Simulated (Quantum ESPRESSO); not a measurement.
# Monolayer MgAl2S4: surface electronic structure, part 6 of 7

Wanted: the bands by layer, the work function or ionisation potential, and valence spectra of monolayer MgAl2S4.

Quantum ESPRESSO 7.5; DFT, PBEsol, plane waves, ultrasoft GBRV pseudopotentials, scalar-relativistic.

So far. Step 2 (The crystal that the slab is cut from): At this level the gap is 1.89 eV on the k-mesh of the self-consistent run, which can miss the band edges.

## 7. Bands by layer (continued)

Peaks of A(k,E) at the labelled points: for each region the eleven nearest the zero at most, each over 6 % of that point's highest, and the highest may be left out; weight and spread sum the levels within three half widths or 0.3 eV, so near peaks share levels. Peaks of the spectral function, the first 40 of 80 rows:

```tsv
point	weight on	E (eV)	A (1/eV)	weight near the peak	rms spread of levels (eV)
K	total	-6.24	4.356	2	0
K	total	-5.16	4.43	2	0
K	total	-3.64	5.312	4	0.235
K	total	-3.22	2.903	3	0.202
K	total	-2.38	2.974	3	0.181
K	total	-2.02	5.006	4	0.25
K	total	-1.72	3.107	3	0.152
K	total	3.38	4.37	2	0
K	total	4.58	5.71	3	0.059
K	top	-6.24	1.966	0.907	0
K	top	-5.16	2.088	0.959	0
K	top	-3.64	0.655	0.647	0.261
K	top	-3.2	0.797	0.537	0.211
K	top	-2.4	0.948	0.566	0.177
K	top	-2.02	0.578	0.766	0.3
K	top	-1.7	0.548	0.372	0.16
K	top	3.38	1.607	0.737	0
K	top	4.56	1.956	0.981	0.051
K	middle	-6.24	0.354	0.155	0
K	middle	-3.64	3.303	2.256	0.193
K	middle	-3.24	1.063	1.558	0.165
K	middle	-2.02	3.212	2.13	0.198
K	middle	3.38	0.831	0.377	0
K	middle	4.62	1.501	0.822	0.063
Γ	total	-5.84	2.191	1	0
Γ	total	-4.68	2.228	1	0
Γ	total	-2.98	2.623	1	0
Γ	total	-2.32	8.76	4	0.001
Γ	total	-1.74	2.772	1	0
Γ	total	-0.44	4.804	4	0.221
Γ	total	0	4.768	4	0.221
Γ	total	2.28	2.842	2	0.122
Γ	total	2.48	2.844	2	0.122
Γ	total	4.42	3.367	2	0.158
Γ	total	4.9	10.32	6	0.107
Γ	top	-5.84	0.484	0.216	0
Γ	top	-4.68	0.821	0.371	0
Γ	top	-2.98	0.978	0.354	0
Γ	top	-2.32	4.269	1.982	0.001
Γ	top	-1.76	0.789	0.241	0
```

States with weight above 0.08 nearest the zero at K of the zone, within the window kept, -6.7 to 5.2 eV (levels that the program groups as degenerate share a row):

```tsv
E (eV)	weight, total	weight, top	weight, middle
-5.16	2.00	0.96	0.05
-3.85	1.00	0.11	0.70
-3.63	2.00	0.22	1.28
-3.20	1.00	0.32	0.28
-2.40	1.00	0.39	0.21
-2.01	2.00	0.17	1.37
-1.69	1.00	0.20	0.55
3.38	2.00	0.74	0.38
4.56	2.00	0.77	0.41
4.68	1.00	0.21	0.41
```

States with weight above 0.08 nearest the zero at Γ of the zone, within the window kept, -6.7 to 5.2 eV (levels that the program groups as degenerate share a row):

```tsv
E (eV)	weight, total	weight, top	weight, middle
-4.67	1.00	0.37	0.20
-2.99	1.00	0.35	0.22
-2.33	2.00	0.99	0.01
-2.33	2.00	0.99	0.01
-1.73	1.00	0.24	0.37
-0.44	2.00	0.04	1.75
0.00	2.00	0.05	1.70
2.25	1.00	0.46	0.07
2.50	1.00	0.46	0.06
4.38	1.00	0.32	0.23
```

States with weight above 0.08 nearest the zero at M of the zone, within the window kept, -6.7 to 5.2 eV (levels that the program groups as degenerate share a row):

```tsv
E (eV)	weight, total	weight, top	weight, middle
-3.35	1.00	0.49	0.02
-3.34	1.00	0.49	0.01
-2.93	1.00	0.22	0.41
-2.30	1.00	0.29	0.39
-1.88	1.00	0.26	0.39
-1.37	1.00	0.03	0.87
-0.55	1.00	0.03	0.83
1.97	1.00	0.43	0.09
2.08	1.00	0.47	0.05
3.11	1.00	0.37	0.20
```

## 8. Constant-energy maps: self-consistent run

Analysers record intensity over the zone at fixed energy, so the same weights are taken on a square grid of wave vectors.

File scf.in:

```
&control
  calculation = 'scf'
  prefix = 'pes'
  outdir = './tmp'
  pseudo_dir = './pp'
  tprnfor = .true.
/
&system
  ibrav = 0
  nat = 7
  ntyp = 3
  ecutwfc = 40.0
  ecutrho = 200.0
  occupations = 'smearing'
  nbnd = 29
  smearing = 'fd'
  degauss = 0.00147
/
&electrons
  conv_thr = 7e-09
  mixing_beta = 0.3
  electron_maxstep = 120
  mixing_mode = 'local-TF'
/
ATOMIC_SPECIES
S 32.0600 s_pbesol_v1.4.uspp.F.UPF
Al 26.9815 al_pbesol_v1.uspp.F.UPF
Mg 24.3050 mg_pbesol_v1.4.uspp.F.UPF
CELL_PARAMETERS angstrom
 3.641045120 -0.000000000 0.000000000
 -1.820522560 3.153237570 0.000000000
 0.000000000 0.000000000 24.038372240
ATOMIC_POSITIONS crystal
S 0.666666670 0.333333330 0.687466680
Al 0.333333330 0.666666670 0.646492830
S 0.333333330 0.666666670 0.556897070
Mg 0.666666670 0.333333330 0.500000000
S 0.000000000 0.000000000 0.443102930
Al 0.000000000 0.000000000 0.353507170
S 0.666666670 0.333333330 0.312533320
K_POINTS automatic
12 12 1 0 0 0
```

On the command line:

```sh
$ OMP_NUM_THREADS=1 mpirun -n 8 pw.x -nk 8 -in scf.in > scf.out
```

The program printed:

```text
[banner, memory and clock lines left out]
Program PWSCF v.7.5 starts

          URL

     Message from routine setup:
     using ibrav=0 with symmetry is DISCOURAGED, use correct ibrav instead

     G-vector sticks info

     bravais-lattice index     =            0
     lattice parameter (alat)  =       6.8806  a.u.
     unit-cell volume          =    1862.4491 (a.u.)^3
     number of atoms/cell      =            7
     number of atomic types    =            3
     number of electrons       =        40.00
     number of Kohn-Sham states=           29
     kinetic-energy cutoff     =      40.0000  Ry
     charge density cutoff     =     200.0000  Ry
     scf convergence threshold =      7.0E-09
     mixing beta               =       0.3000
     number of iterations used =            8  local-TF  mixing
     Exchange-correlation= SLA  PW   PSX  PSC
                           (   1   4  10   8   0   0   0)

     celldm(1)=   6.880578  celldm(2)=   0.000000  celldm(3)=   0.000000
     celldm(4)=   0.000000  celldm(5)=   0.000000  celldm(6)=   0.000000

     crystal axes: (cart. coord. in units of alat)
               a(1) = (   1.000000  -0.000000   0.000000 )
               a(2) = (  -0.500000   0.866025   0.000000 )
               a(3) = (   0.000000   0.000000   6.602053 )

     reciprocal axes: (cart. coord. in units 2 pi/alat)
               b(1) = (  1.000000  0.577350 -0.000000 )
               b(2) = (  0.000000  1.154701 -0.000000 )
               b(3) = ( -0.000000 -0.000000  0.151468 )

     PseudoPot. # 1 for S  read from file:
     ./pp/s_pbesol_v1.4.uspp.F.UPF
     Pseudo is Ultrasoft + core correction, Zval =  6.0
     Generated by new atomic code, or converted to UPF format
     Using radial grid of  907 points,  6 beta functions with:
                l(1) =   0
                l(2) =   0
                l(3) =   1
                l(4) =   1
                l(5) =   2
                l(6) =   2
     Q(r) pseudized with  8 coefficients,  rinner =    1.300   1.300   1.300
                                                       1.300   1.300

     PseudoPot. # 2 for Al read from file:
     ./pp/al_pbesol_v1.uspp.F.UPF
     Pseudo is Ultrasoft + core correction, Zval =  3.0
     Generated by new atomic code, or converted to UPF format
     Using radial grid of  893 points,  3 beta functions with:
                l(1) =   0
                l(2) =   1
                l(3) =   2
     Q(r) pseudized with  8 coefficients,  rinner =    0.900   0.900   0.900
                                                       0.900   0.900

     PseudoPot. # 3 for Mg read from file:
     ./pp/mg_pbesol_v1.4.uspp.F.UPF
     Pseudo is Ultrasoft, Zval = 10.0
     Generated by new atomic code, or converted to UPF format
     Using radial grid of  821 points,  7 beta functions with:
                l(1) =   0
                l(2) =   0
                l(3) =   0
                l(4) =   1
                l(5) =   1
                l(6) =   2
                l(7) =   2
     Q(r) pseudized with  8 coefficients,  rinner =    1.200   1.200   1.200
                                                       1.200   1.200

     atomic species   valence    mass     pseudopotential
     S                 6.00    32.06000     S ( 1.00)
     Al                3.00    26.98150     Al( 1.00)
     Mg               10.00    24.30500     Mg( 1.00)

     12 Sym. Ops., with inversion, found ( 6 have fractional translation)

   Cartesian axes

     site n.     atom                  positions (alat units)
         1        S      tau(   1) = (   0.5000000   0.2886751   4.5386913  )
         2        Al     tau(   2) = (  -0.0000000   0.5773503   4.2681798  )
         3        S      tau(   3) = (  -0.0000000   0.5773503   3.6766639  )
         4        Mg     tau(   4) = (   0.5000000   0.2886751   3.3010264  )
         5        S      tau(   5) = (   0.0000000   0.0000000   2.9253890  )
         6        Al     tau(   6) = (   0.0000000   0.0000000   2.3338730  )
         7        S      tau(   7) = (   0.5000000   0.2886751   2.0633615  )

     number of k points=    19  Fermi-Dirac smearing, width (Ry)=  0.0015
                       cart. coord. in units 2pi/alat
        k(    1) = (   0.0000000   0.0000000   0.0000000), wk =   0.0138889
        k(    2) = (   0.0000000   0.0962250   0.0000000), wk =   0.0833333
        k(    3) = (   0.0000000   0.1924501   0.0000000), wk =   0.0833333
        k(    4) = (   0.0000000   0.2886751   0.0000000), wk =   0.0833333
        k(    5) = (   0.0000000   0.3849002   0.0000000), wk =   0.0833333
        k(    6) = (   0.0000000   0.4811252   0.0000000), wk =   0.0833333
        k(    7) = (   0.0000000  -0.5773503   0.0000000), wk =   0.0416667
        k(    8) = (   0.0833333   0.1443376   0.0000000), wk =   0.0833333
        k(    9) = (   0.0833333   0.2405626   0.0000000), wk =   0.1666667
        k(   10) = (   0.0833333   0.3367877   0.0000000), wk =   0.1666667
        k(   11) = (   0.0833333   0.4330127   0.0000000), wk =   0.1666667
        k(   12) = (   0.0833333   0.5292377   0.0000000), wk =   0.1666667
        k(   13) = (   0.1666667   0.2886751   0.0000000), wk =   0.0833333
        k(   14) = (   0.1666667   0.3849002   0.0000000), wk =   0.1666667
        k(   15) = (   0.1666667   0.4811252   0.0000000), wk =   0.1666667
        k(   16) = (   0.1666667   0.5773503   0.0000000), wk =   0.0833333
        k(   17) = (   0.2500000   0.4330127   0.0000000), wk =   0.0833333
        k(   18) = (   0.2500000   0.5292377   0.0000000), wk =   0.1666667
        k(   19) = (   0.3333333   0.5773503   0.0000000), wk =   0.0277778

     Dense  grid:    89053 G-vectors     FFT dimensions: (  36,  36, 216)

     Smooth grid:    63669 G-vectors     FFT dimensions: (  27,  27, 192)

     Initial potential from superposition of free atoms

     starting charge      39.6949, renormalised to      40.0000

     negative rho (up, down):  3.074E-04 0.000E+00
     Starting wfcs are   29 randomized atomic wfcs

     per-process dynamical memory:    85.1 Mb

     Self-consistent Calculation

     iteration #  1     ecut=    40.00 Ry     beta= 0.30
     Davidson diagonalization with overlap
     ethr =  1.00E-02,  avg # of iterations =  6.6

     negative rho (up, down):  2.898E-06 0.000E+00

     total energy              =    -235.22062754 Ry
     estimated scf accuracy    <       0.76205851 Ry

     iteration #  2     ecut=    40.00 Ry     beta= 0.30
     Davidson diagonalization with overlap
     ethr =  1.91E-03,  avg # of iterations =  1.1

     total energy              =    -235.07953622 Ry
[...]
Davidson diagonalization with overlap
     ethr =  2.87E-07,  avg # of iterations =  5.8

     negative rho (up, down):  1.119E-04 0.000E+00

     total energy              =    -235.08803635 Ry
     estimated scf accuracy    <       0.00001305 Ry

     iteration # 13     ecut=    40.00 Ry     beta= 0.30
     Davidson diagonalization with overlap
     ethr =  3.26E-08,  avg # of iterations =  6.7

     negative rho (up, down):  8.683E-05 0.000E+00

     total energy              =    -235.08804334 Ry
     estimated scf accuracy    <       0.00000295 Ry

     iteration # 14     ecut=    40.00 Ry     beta= 0.30
     Davidson diagonalization with overlap
     ethr =  7.37E-09,  avg # of iterations =  5.0

     negative rho (up, down):  1.342E-04 0.000E+00

     total energy              =    -235.08804493 Ry
     estimated scf accuracy    <       0.00000131 Ry

     iteration # 15     ecut=    40.00 Ry     beta= 0.30
     Davidson diagonalization with overlap
     ethr =  3.27E-09,  avg # of iterations =  4.1

     negative rho (up, down):  1.261E-04 0.000E+00

     total energy              =    -235.08804543 Ry
     estimated scf accuracy    <       0.00000018 Ry

     iteration # 16     ecut=    40.00 Ry     beta= 0.30
     Davidson diagonalization with overlap
     ethr =  4.52E-10,  avg # of iterations =  3.8

     negative rho (up, down):  1.303E-04 0.000E+00

     total energy              =    -235.08804559 Ry
     estimated scf accuracy    <       0.00000008 Ry

     iteration # 17     ecut=    40.00 Ry     beta= 0.30
     Davidson diagonalization with overlap
     ethr =  1.92E-10,  avg # of iterations =  2.0

     negative rho (up, down):  1.420E-04 0.000E+00

     total energy              =    -235.08804560 Ry
     estimated scf accuracy    <       0.00000002 Ry

     iteration # 18     ecut=    40.00 Ry     beta= 0.30
     Davidson diagonalization with overlap
     ethr =  4.00E-11,  avg # of iterations =  2.7

     negative rho (up, down):  1.514E-04 0.000E+00

     total energy              =    -235.08804561 Ry
     estimated scf accuracy    <          7.5E-09 Ry

     iteration # 19     ecut=    40.00 Ry     beta= 0.30
     Davidson diagonalization with overlap
     ethr =  1.87E-11,  avg # of iterations =  2.0

     negative rho (up, down):  1.549E-04 0.000E+00

     End of self-consistent calculation

          k = 0.0000 0.0000 0.0000 (  7867 PWs)   bands (ev):

   -73.8795 -40.8530 -40.8530 -40.8288 -14.0048 -13.9821 -12.6284 -11.7931
    -5.7549  -4.5910  -2.9064  -2.2437  -2.2437  -2.2425  -2.2425  -1.6460
    -0.3591  -0.3591   0.0831   0.0831   2.3376   2.5812   4.4644   4.7811
     4.9707   4.9707   4.9986   4.9986   5.1487

          k = 0.0000 0.0962 0.0000 (  7846 PWs)   bands (ev):

   -73.8795 -40.8534 -40.8531 -40.8287 -13.9451 -13.9231 -12.5770 -11.7612
    -5.7036  -4.5659  -2.9062  -2.6633  -2.6379  -2.3311  -2.3291  -1.6260
    -0.6769  -0.4418  -0.1987   0.0556   2.7199   2.9466   4.5620   4.5944
     4.8928   5.0956   5.1604   5.2199   5.2608

          k = 0.0000 0.1925 0.0000 (  7912 PWs)   bands (ev):

   -73.8795 -40.8546 -40.8534 -40.8285 -13.7731 -13.7533 -12.4302 -11.6740
    -5.5792  -4.5705  -3.5012  -3.4529  -2.9131  -2.5509  -2.5473  -1.6994
    -1.3515  -0.8021  -0.6432  -0.0361   3.2003   3.3674   4.3064   4.5556
     5.2531   5.3041   5.6193   5.6448   5.7880

          k = 0.0000 0.2887 0.0000 (  7944 PWs)   bands (ev):

   -73.8794 -40.8563 -40.8538 -40.8283 -13.5126 -13.4968 -12.2121 -11.5585
    -5.5508  -5.0040  -4.2345  -3.8659  -3.0963  -2.8160  -2.8110  -2.1253
    -1.7455  -1.3444  -0.8816  -0.1774   2.9462   3.0068   4.2237   4.6967
     5.3320   5.5016   5.9797   6.0862   6.3218

          k = 0.0000 0.3849 0.0000 (  7974 PWs)   bands (ev):

   -73.8793 -40.8580 -40.8542 -40.8280 -13.2119 -13.2020 -11.9653 -11.4581
    -5.9444  -5.7621  -4.3822  -3.9076  -3.4939  -3.0510  -3.0449  -2.3832
    -2.1211  -1.5814  -1.0922  -0.3226   2.5117   2.5509   3.7376   4.2824
     5.2722   5.5915   5.9753   6.1797   6.6551

          k = 0.0000 0.4811 0.0000 (  7994 PWs)   bands (ev):

   -73.8793 -40.8592 -40.8545 -40.8278 -12.9549 -12.9510 -11.7503 -11.4163
[...]
5.2119   5.3571   5.9809   6.1143   6.7852

          k = 0.0000-0.5774 0.0000 (  7986 PWs)   bands (ev):

[...]
5.1140   5.4093   5.8291   6.0772   6.7741

          k = 0.0833 0.1443 0.0000 (  7885 PWs)   bands (ev):

[...]
4.9979   5.2859   5.2921   5.5759   5.7270

          k = 0.0833 0.2406 0.0000 (  7925 PWs)   bands (ev):

[...]
5.1212   5.4510   5.5227   5.6866   6.2425

          k = 0.0833 0.3368 0.0000 (  7954 PWs)   bands (ev):

[...]
5.3710   5.4238   5.8379   6.2238   6.2443

          k = 0.0833 0.4330 0.0000 (  7980 PWs)   bands (ev):

[...]
5.3818   5.5242   5.8103   6.1366   6.5313

          k = 0.0833 0.5292 0.0000 (  7975 PWs)   bands (ev):

[...]
5.3680   5.4239   5.6829   6.0848   6.5544

          k = 0.1667 0.2887 0.0000 (  7949 PWs)   bands (ev):

[...]
4.7479   5.1078   5.8884   5.9523   6.3776

          k = 0.1667 0.3849 0.0000 (  7989 PWs)   bands (ev):

[...]
5.0483   5.4245   5.7789   6.4134   6.6807

          k = 0.1667 0.4811 0.0000 (  7972 PWs)   bands (ev):

[...]
5.1191   5.4485   5.8070   6.3122   6.7127

          k = 0.1667 0.5774 0.0000 (  7949 PWs)   bands (ev):

[...]
5.1392   5.2510   5.8678   6.4327   6.5447

          k = 0.2500 0.4330 0.0000 (  7981 PWs)   bands (ev):

[...]
-6.1325  -6.0561  -4.5516  -4.4242  -3.8320  -3.7581  -3.5829  -2.5828
    -2.1649  -2.1165  -1.6204  -1.1999   3.4137   3.8305   4.1749   4.7606
     5.0171   5.6611   5.8907   6.2932   6.6000

          k = 0.2500 0.5292 0.0000 (  7972 PWs)   bands (ev):

   -73.8792 -40.8584 -40.8566 -40.8277 -12.7281 -12.7276 -11.5400 -11.3966
    -6.2301  -6.2070  -4.8360  -4.7684  -3.8797  -3.7207  -3.4343  -2.9071
    -2.2785  -2.0387  -1.8059  -1.4164   3.2574   3.6831   4.3278   4.7482
     4.8860   5.7376   6.0122   6.4675   7.2769

          k = 0.3333 0.5774 0.0000 (  7971 PWs)   bands (ev):

   -73.8792 -40.8576 -40.8576 -40.8277 -12.6763 -12.6763 -11.4441 -11.4441
    -6.1473  -6.1473  -5.0756  -5.0756  -3.7668  -3.5495  -3.5495  -3.1203
    -2.3145  -1.9303  -1.9303  -1.6085   3.4680   3.4680   4.6406   4.6406
     4.7667   6.5420   6.6133   6.6134   7.0169

     the Fermi energy is     1.1053 ev

!    total energy              =    -235.08804562 Ry
     estimated scf accuracy    <          4.5E-10 Ry
     smearing contrib. (-TS)   =       0.00000000 Ry
     internal energy E=F+TS    =    -235.08804562 Ry

     The total energy is F=E-TS. E is the sum of the following terms:
     one-electron contribution =   -1346.42662141 Ry
     hartree contribution      =     677.96308504 Ry
     xc contribution           =     -58.82574266 Ry
     ewald contribution        =     492.20123341 Ry

     convergence has been achieved in  19 iterations

     negative rho (up, down):  1.549E-04 0.000E+00

     Forces acting on atoms (cartesian axes, Ry/au):

     atom    1 type  1   force =     0.00000000    0.00000000    0.00244918
     atom    2 type  2   force =     0.00000000    0.00000000    0.00155784
     atom    3 type  1   force =    -0.00000000    0.00000000    0.00014342
     atom    4 type  3   force =     0.00000000    0.00000000    0.00000000
     atom    5 type  1   force =    -0.00000000   -0.00000000   -0.00014342
     atom    6 type  2   force =     0.00000000    0.00000000   -0.00155784
     atom    7 type  1   force =     0.00000000    0.00000000   -0.00244918

     Total force =     0.004110     Total SCF correction =     0.000035

     XML data file, charge density, pseudopotentials, collected wavefunctions

                                        0.00s GPU  (     343 calls)
```

Run time: 70 s. Hardware: 8 MPI ranks of Arm Neoverse N1, shared host.

(Part 6 of 7 ends here.)

[Logs are printed without paths, hosts, clocks, repeated set-up lines and the standing remarks that a program may print on its own settings, such as how far it seeks lower states.]

[Hosts, paths, dates, database ids (printed as entryN), source tags and the programs' standing remarks are cut or masked in the printed files.]

[Maps of the electrostatic potential energy from the unnamed code leave out the sawtooth potential of an applied field or a dipole correction, so their vacuum need not be flat; work functions include it.]
